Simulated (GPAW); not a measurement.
# Optical response of NaScSe2

Wanted: where NaScSe2 starts to absorb, how strongly, and its refractive index.

Main program and level: GPAW 26.7.0; DFT, PBE, plane-wave PAW (GPAW data sets), scalar-relativistic, RPA, optical limit.

This is a report of a sequence of runs, with most program output left out.

### 1. The structure

The structure is trigonal, space group R-3m (No. 166). The conventional cell has a = 3.919 Å, b = 3.919 Å, c = 20.708 Å, α = 90.00°, β = 90.00°, γ = 120.00°. Nearest to Se lie 3 Sc at 2.72 Å and 3 Na at 2.98 Å. Nearest to Sc lie 6 Se at 2.72 Å. Na has 6 Se at 2.98 Å nearest. Farther neighbours and most contacts between anions are not listed.

### 2. Ground state

The self-consistent density comes first; it also tells whether there is a gap, which decides the occupations and the need for a Drude term.

This step: DFT, PBE, plane-wave PAW (GPAW data sets), scalar-relativistic, ground state (GPAW 26.7.0).

File gs.py:

```python
from ase import Atoms
from ase.dft.bandgap import bandgap
from gpaw import GPAW, PW, FermiDirac

atoms = Atoms(['Se', 'Se', 'Sc', 'Na'],
              cell=[[1.959549965388, 1.131346700007, 6.902670000000],
                    [-1.959549965388, 1.131346700007, 6.902670000000],
                    [0.000000000000, -2.262693400014, 6.902670000000]],
              scaled_positions=[[0.760420000000, 0.760420000000, 0.760420000000],
                                [0.239580000000, 0.239580000000, 0.239580000000],
                                [0.500000000000, 0.500000000000, 0.500000000000],
                                [0.000000000000, 0.000000000000, 0.000000000000]],
              pbc=[True, True, True])
atoms.calc = GPAW(mode=PW(500), xc='PBE', kpts={'size': (7, 7, 7), 'gamma': True},
                  occupations=FermiDirac(0.05), maxiter=150, txt='gs.txt')
print('energy (eV)', atoms.get_potential_energy())
print('Fermi level (eV)', atoms.calc.get_fermi_level())
print('valence electrons', atoms.calc.get_number_of_electrons())
print('gap (eV)', bandgap(atoms.calc, output=None)[0])
print('direct gap (eV)', bandgap(atoms.calc, direct=True, output=None)[0])
atoms.calc.write('gs.gpw')
```

On the command line:

```console
OMP_NUM_THREADS=1 python gs.py
```

It took 1.9 min on 1 thread of Arm Neoverse V1, shared host; peak memory 0.29 GiB.

Numbers from this step:

```
energy                 : -19.34 eV
Fermi energy           : 4.886 eV
gap on the k-mesh      : 1.300 eV
direct gap on the mesh : 1.936 eV
electrons              : 30
```

There is a gap, 1.30 eV on this mesh (points off the mesh can give less), so no carriers' term is needed.

### 3. Bands for the response

The response needs many more empty bands than the density does.

This step: DFT, PBE, plane-wave PAW (GPAW data sets), scalar-relativistic, bands at fixed density (GPAW 26.7.0).

File nscf.py:

```python
from ase.dft.bandgap import bandgap
from gpaw import GPAW, FermiDirac

calc = GPAW('gs.gpw').fixed_density(kpts={'size': (9, 9, 9), 'gamma': True}, nbands=65, convergence={'bands': 59},
                                    occupations=FermiDirac(0.001), txt='nscf.txt')
print('gap (eV)', bandgap(calc, output=None)[0])
print('direct gap (eV)', bandgap(calc, direct=True, output=None)[0])
print('top band over the Fermi level (eV)', min(calc.get_eigenvalues(kpt=k)[58] for k in range(len(calc.get_ibz_k_points()))) - calc.get_fermi_level())
calc.write('full.gpw', mode='all')
```

On the command line:

```console
OMP_NUM_THREADS=1 python nscf.py
```

Run time: 15 min. Hardware: 1 thread; peak memory 0.5 GiB.

This step gave:

```
gap on the k-mesh : 1.289 eV
```

### 4. Dielectric function, RPA

Transitions between filled and empty bands, summed over the zone, give the optical response, so mesh, band count and broadening shape it.

The induced potential is part of this response.

This step: DFT, PBE, plane-wave PAW (GPAW data sets), scalar-relativistic, RPA, optical limit (GPAW 26.7.0).

File df.py:

```python
from gpaw.response.df import DielectricFunction

df = DielectricFunction('full.gpw', frequencies={'type': 'nonlinear', 'domega0': 0.03, 'omega2': 8},
                        ecut=60,
                        eta=0.15,
                        nbands=59,
                        txt='df.txt')
for direction in ['x', 'z']:
    df.get_dielectric_function(xc='RPA', direction=direction, filename=f'df_{direction}.csv')
```

On the command line:

```console
OMP_NUM_THREADS=1 python df.py
```

Elapsed: 2.9 min, on 1 thread; peak memory 0.59 GiB.

Read-outs, printed or worked out from the files:

- electronic dielectric constant ε∞, mean over x, y and z (by symmetry where fewer were run): 6.463
- main peak of Im epsilon, first axis: 2.574 eV
- centre of weight of the strongest loss peak in the window: 16.48 eV

Some rows of df_x.csv (energy; Re and Im without local fields; Re and Im with them):

```text
0.000000, 8.282690, -0.000000, 7.348149, -0.000000
0.555532, 8.475456, 0.110305, 7.512637, 0.094041
1.143969, 9.240497, 0.319170, 8.163361, 0.270586
1.768324, 11.738379, 1.504066, 10.267753, 1.249047
2.431988, 10.691436, 9.207060, 9.731499, 7.588310
3.138794, 5.756218, 6.260051, 5.390738, 5.663149
3.893091, 6.572142, 7.652236, 5.643691, 6.354323
4.699832, 1.642175, 7.670897, 1.915761, 6.725318
5.564682, -0.059559, 5.504878, 0.093872, 5.171309
6.494155, 1.391195, 3.553419, 1.018276, 3.160579
7.495775, 0.401401, 4.523370, 0.214894, 3.887770
8.578281, -0.352115, 4.437422, -0.165828, 3.322652
9.751884, -0.640141, 3.030331, -0.064721, 2.181516
11.028587, -1.101744, 2.301394, -0.206591, 2.039809
12.422601, -0.909862, 1.190874, -0.399606, 1.385482
13.950874, -0.422621, 0.728818, -0.198297, 0.833072
15.633783, -0.100563, 0.551376, 0.154823, 0.568771
17.496047, 0.199438, 0.339714, 0.322945, 0.389057
19.567954, 0.362927, 0.254601, 0.466187, 0.331945
```

Values under the direct gap are tails of Lorentzian lines. Table of Im ε by photon energy; read off at these points:

```
photon energy (eV)   E ∥ x   E ∥ z
              0.00       0       0
              0.50  0.0832  0.0228
              1.00   0.211  0.0519
              1.50   0.552   0.101
              2.00    3.14   0.241
              2.50    8.41    1.37
              2.59    8.70    1.85
              3.00    5.07    2.26
              3.50    4.67    1.96
              4.00    6.82    2.54
              4.29    7.66    3.09
              4.50    7.25    3.76
              5.00    6.69    3.15
              5.50    5.39    5.06
              6.00    4.10    4.92
              6.50    3.17    4.58
              7.00    3.69    5.26
              7.27    4.16    6.59
              7.44    4.01    7.26
              7.50    3.88    7.17
              8.00    3.23    3.90
              8.50    3.48    2.63
              9.00    2.92    2.12
              9.50    2.24    1.83
             10.00    2.24    1.91
             10.50    2.16    2.03
             11.00    2.04    1.85
             11.50    1.89    1.79
             12.00    1.55    1.81
             12.50    1.36    1.69
             13.00    1.13    1.37
             13.50    1.03    1.36
             14.00   0.822    1.14
             14.50   0.786    1.07
             15.00   0.639   0.892
             15.50   0.548   0.701
             16.00   0.627   0.717
             16.50   0.465   0.625
             17.00   0.398   0.659
             17.50   0.389   0.577
             18.00   0.434   0.584
             18.50   0.356   0.462
             19.00   0.356   0.430
             19.50   0.332   0.430
             20.00   0.357   0.374
             20.50   0.333   0.374
             21.00   0.282   0.308
             21.50   0.252   0.280
```

Re ε against photon energy:

| photon energy (eV) | E ∥ x | E ∥ z |
| --- | --- | --- |
| 0 | 7.35 | 4.69 |
| 1 | 7.94 | 4.85 |
| 2 | 11.1 | 5.58 |
| 3 | 5.24 | 5.28 |
| 4 | 5.40 | 5.26 |
| 5 | 1.66 | 4.79 |
| 6 | -0.114 | 2.89 |
| 7 | 1.30 | 2.74 |
| 8 | 0.243 | -1.37 |
| 9 | -0.423 | -0.343 |
| 10 | -0.178 | 0.467 |
| 11 | -0.197 | 0.338 |
| 12 | -0.431 | 0.244 |
| 13 | -0.259 | 0.0529 |
| 14 | -0.182 | 0.00490 |
| 15 | -0.0436 | -0.0602 |
| 16 | 0.116 | 0.176 |
| 17 | 0.240 | 0.266 |
| 18 | 0.348 | 0.308 |
| 19 | 0.419 | 0.370 |
| 20 | 0.492 | 0.422 |
| 21 | 0.500 | 0.443 |

Values under the direct gap are tails of Lorentzian lines. Table of loss function −Im 1/ε at q → 0 by energy loss; read off at these points:

```csv
energy loss (eV),E ∥ x,E ∥ z
0.00,0,0
0.50,0.00149,0.00102
1.00,0.00335,0.00221
1.50,0.00672,0.00391
2.00,0.0234,0.00771
2.50,0.0576,0.0314
3.00,0.0954,0.0683
3.50,0.0914,0.0621
4.00,0.0902,0.0745
4.50,0.121,0.0996
5.00,0.141,0.0960
5.50,0.185,0.0981
6.00,0.244,0.151
6.50,0.285,0.155
7.00,0.241,0.150
7.50,0.257,0.139
8.00,0.308,0.228
8.50,0.287,0.361
9.00,0.335,0.459
9.50,0.440,0.546
10.00,0.443,0.493
10.50,0.461,0.489
11.00,0.485,0.523
11.50,0.501,0.548
12.00,0.600,0.542
12.50,0.668,0.593
13.00,0.838,0.726
13.50,0.908,0.734
14.00,1.16,0.876
14.50,1.27,0.930
15.00,1.56,1.12
15.44,1.79,1.39
15.50,1.76,1.41
16.00,1.54,1.31
16.50,2.10,1.40
16.64,2.21,1.37
17.00,1.84,1.31
17.50,1.52,1.37
18.00,1.40,1.34
18.39,1.44,1.55
18.50,1.38,1.53
19.00,1.18,1.34
19.50,1.03,1.23
20.00,0.966,1.18
20.50,1.01,1.08
21.00,0.857,1.06
21.50,0.737,0.832
```

Table of refractive index n and extinction k by photon energy:

```
photon energy (eV)  n, E ∥ x  k, E ∥ x  n, E ∥ z  k, E ∥ z
                 0      2.71         0      2.17         0
                 1      2.82    0.0375      2.20    0.0118
                 2      3.37     0.465      2.36    0.0510
                 3      2.50      1.01      2.35     0.480
                 4      2.65      1.29      2.36     0.540
                 5      2.07      1.62      2.29     0.687
                 6      1.41      1.45      2.07      1.19
                 7      1.62      1.14      2.08      1.26
                 8      1.32      1.22      1.18      1.66
                 9      1.12      1.30     0.950      1.12
                10      1.02      1.10      1.10     0.867
                11     0.964      1.06      1.05     0.878
                12     0.766      1.01      1.02     0.889
                13     0.673     0.843     0.845     0.813
                14     0.575     0.716     0.757     0.754
                15     0.546     0.585     0.646     0.691
                16     0.613     0.511     0.676     0.530
                17     0.594     0.335     0.699     0.471
                18     0.673     0.322     0.696     0.420
                19     0.696     0.255     0.684     0.314
                20     0.742     0.241     0.702     0.267
                21     0.733     0.193     0.701     0.220
```

Values under the direct gap are tails of Lorentzian lines. Im ε, E ∥ x against photon energy; read off at these points:

| photon energy (eV) | without local fields | with local fields |
| --- | --- | --- |
| 0.00 | 0 | 0 |
| 0.50 | 0.0976 | 0.0832 |
| 1.00 | 0.249 | 0.211 |
| 1.50 | 0.656 | 0.552 |
| 2.00 | 3.80 | 3.14 |
| 2.50 | 10.0 | 8.41 |
| 2.59 | 10.1 | 8.70 |
| 3.00 | 5.73 | 5.07 |
| 3.50 | 5.18 | 4.67 |
| 4.00 | 8.30 | 6.82 |
| 4.24 | 9.14 | 7.63 |
| 4.29 | 9.10 | 7.66 |
| 4.50 | 8.49 | 7.25 |
| 5.00 | 7.52 | 6.69 |
| 5.50 | 5.73 | 5.39 |
| 6.00 | 4.27 | 4.10 |
| 6.50 | 3.57 | 3.17 |
| 7.00 | 4.32 | 3.69 |
| 7.27 | 4.89 | 4.16 |
| 7.50 | 4.51 | 3.88 |
| 8.00 | 4.10 | 3.23 |
| 8.50 | 4.62 | 3.48 |
| 9.00 | 3.90 | 2.92 |
| 9.50 | 3.06 | 2.24 |
| 10.00 | 2.90 | 2.24 |
| 10.50 | 2.68 | 2.16 |
| 11.00 | 2.32 | 2.04 |
| 11.50 | 1.80 | 1.89 |
| 12.00 | 1.43 | 1.55 |
| 12.50 | 1.13 | 1.36 |
| 13.00 | 0.996 | 1.13 |
| 13.50 | 0.870 | 1.03 |
| 14.00 | 0.722 | 0.822 |
| 14.50 | 0.696 | 0.786 |
| 15.00 | 0.545 | 0.639 |
| 15.50 | 0.532 | 0.548 |
| 16.00 | 0.437 | 0.627 |
| 16.50 | 0.308 | 0.465 |
| 17.00 | 0.330 | 0.398 |
| 17.50 | 0.340 | 0.389 |
| 18.00 | 0.322 | 0.434 |
| 18.50 | 0.260 | 0.356 |
| 19.00 | 0.257 | 0.356 |
| 19.50 | 0.256 | 0.332 |
| 20.00 | 0.243 | 0.357 |
| 20.50 | 0.185 | 0.333 |
| 21.00 | 0.167 | 0.282 |
| 21.50 | 0.156 | 0.252 |

At chosen wavelengths:

```
wavelength (nm)   n x    k x  R (%) x   1/α x   n z    k z  R (%) z   1/α z
           1550  2.78  0.027     22.1  4.6 µm  2.19  0.009     13.9   14 µm
           1064  2.86  0.049     23.3  1.7 µm  2.22  0.015     14.3  5.8 µm
            800  3.04  0.103     25.5  620 nm  2.26  0.024     15.0  2.6 µm
            633  3.36  0.412     29.9  122 nm  2.35  0.047     16.3  1.1 µm
            532  3.33  0.945     32.1   45 nm  2.50  0.140     18.5  303 nm
            450  2.55  1.421     30.2   25 nm  2.43  0.441     18.8   81 nm
            365  2.42  0.989     23.6   29 nm  2.30  0.410     16.9   71 nm
```

Below the direct gap, k and the depth come from the tails of the Lorentzian lines, not from transitions.

Rows near the edge hang on the gap, which this functional as a rule makes too small, and phonon-assisted absorption is left out.

### 5. What came out

| Property | Result |
| --- | --- |
| electronic dielectric constant ε∞, mean over x, y and z (by symmetry where fewer were run) (RPA) | 6.46 |
| main peak of Im epsilon, first axis | 2.57 eV |
| centre of weight of the strongest loss peak in the window, first axis | 16.5 eV |

In words: At this level (PBE, RPA) NaScSe2 has a mean ε∞ = 6.46 and n = 2.78 at 1550 nm (E ∥ x), and Im ε peaks at 2.6 eV (E ∥ x). On the mesh the gap is 1.29 eV and the least direct gap 1.94 eV, so on this mesh the band edges lie at different points. Local fields change the static value along x from 8.28 to 7.35 (-11 %). Distinct maxima of Im ε, read by a parabola through the highest points, lie at 2.57 eV (8.7), 3.18 eV (5.7), 4.29 eV (7.7) and 5.00 eV (6.7) for E ∥ x. The static values by axis are 7.35 (x), 4.69 (z). Excitons and phonon-assisted transitions are missing; PBE gaps are as a rule too small, which pulls the onset down and ε∞ up. The sum runs over mesh points, so small or evenly spaced maxima can still be ripples of the mesh. In this version of GPAW the matrix elements of the optical limit are incomplete, which can lower ε − 1 by up to a tenth where first-row anions or d states rule, and shift it by more in d metals.

[Machine, clock and banner lines and Python warnings are left out of the logs.]

[Logs are printed without paths, hosts, clocks, repeated set-up lines and the standing remarks that a program may print on its own settings, such as how far it seeks lower states.]

[Hosts, paths, dates, database ids (printed as entryN), source tags and the programs' standing remarks are cut or masked in the printed files.]
